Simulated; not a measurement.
Planning a run of the program on Ge3N4 (P6_3/m). The input:

```yaml
crystal:
  lattice:
    - [8.0509314886, 0.0, 0.0]
    - [-4.0254657443, 6.9723111933, 0.0]
    - [0.0, 0.0, 3.08352139]
  atoms:
    - { symbol: Ge, position: [0.8291483, 0.2354845, 0.75] }
    - { symbol: Ge, position: [0.5936638, 0.8291483, 0.25] }
    - { symbol: Ge, position: [0.2354845, 0.4063362, 0.25] }
    - { symbol: Ge, position: [0.7645155, 0.5936638, 0.75] }
    - { symbol: Ge, position: [0.4063362, 0.1708517, 0.75] }
    - { symbol: Ge, position: [0.1708517, 0.7645155, 0.25] }
    - { symbol: "N", position: [0.66666667, 0.33333333, 0.75] }
    - { symbol: "N", position: [0.33333333, 0.66666667, 0.25] }
    - { symbol: "N", position: [0.6696316, 0.97271698, 0.75] }
    - { symbol: "N", position: [0.69691462, 0.6696316, 0.25] }
    - { symbol: "N", position: [0.97271698, 0.30308538, 0.25] }
    - { symbol: "N", position: [0.02728302, 0.69691462, 0.75] }
    - { symbol: "N", position: [0.3303684, 0.02728302, 0.25] }
    - { symbol: "N", position: [0.30308538, 0.3303684, 0.75] }
kpoints:
  mp_grid: { grid: [3, 3, 4] }
hamiltonian:
  xc: pbe
scf:
  occupations: { method: fixed }
gw:
  n_empty_bands: 369
  ecut_chi: 96
  qp_bands: [v4, c4]
  qp_kpoints: band_edges
  screening: { model: godby_needs }
```

```sh
dft run input.yaml --threads 2 --pin off --max-ram 92160MiB --backend cuda --events-out ev --progress --plain --runs-dir out --devices 1 --max-vram 13GiB  # rebuilt from the run's record
```

Question: How long will it take on 1 × NVIDIA H100 80GB HBM3 (shared by 6 runs) with 2 threads of AMD EPYC 7R13 (Zen 3), shared host, and how much memory?

It took 26 s; on shared hardware allow 13 s to 51 s. Peak host memory was 2.2 GiB. The sizes that set the cost: 3377 plane waves a state, 9 irreducible k points, 431 bands summed, 377 plane waves in the screening and 8 SCF cycles.

The screening grows as filled bands × empty bands × pairs of k points, times the square of the screening basis for the matrix.

[Paths, hosts, dates, memory and timing lines, banners, echoed tables and standing remarks are left out of the program output.]

[Logs are printed without paths, hosts, clocks, repeated set-up lines and the standing remarks that a program may print on its own settings, such as how far it seeks lower states.]

[Runs of the session that timed out or met a known fault of the program may be left out.]

[Cells called generated may have been cut or substituted from an entry of the Crystallography Open Database or the Materials Project.]

[Hosts, paths, dates, database ids (printed as entryN), source tags and the programs' standing remarks are cut or masked in the printed files.]
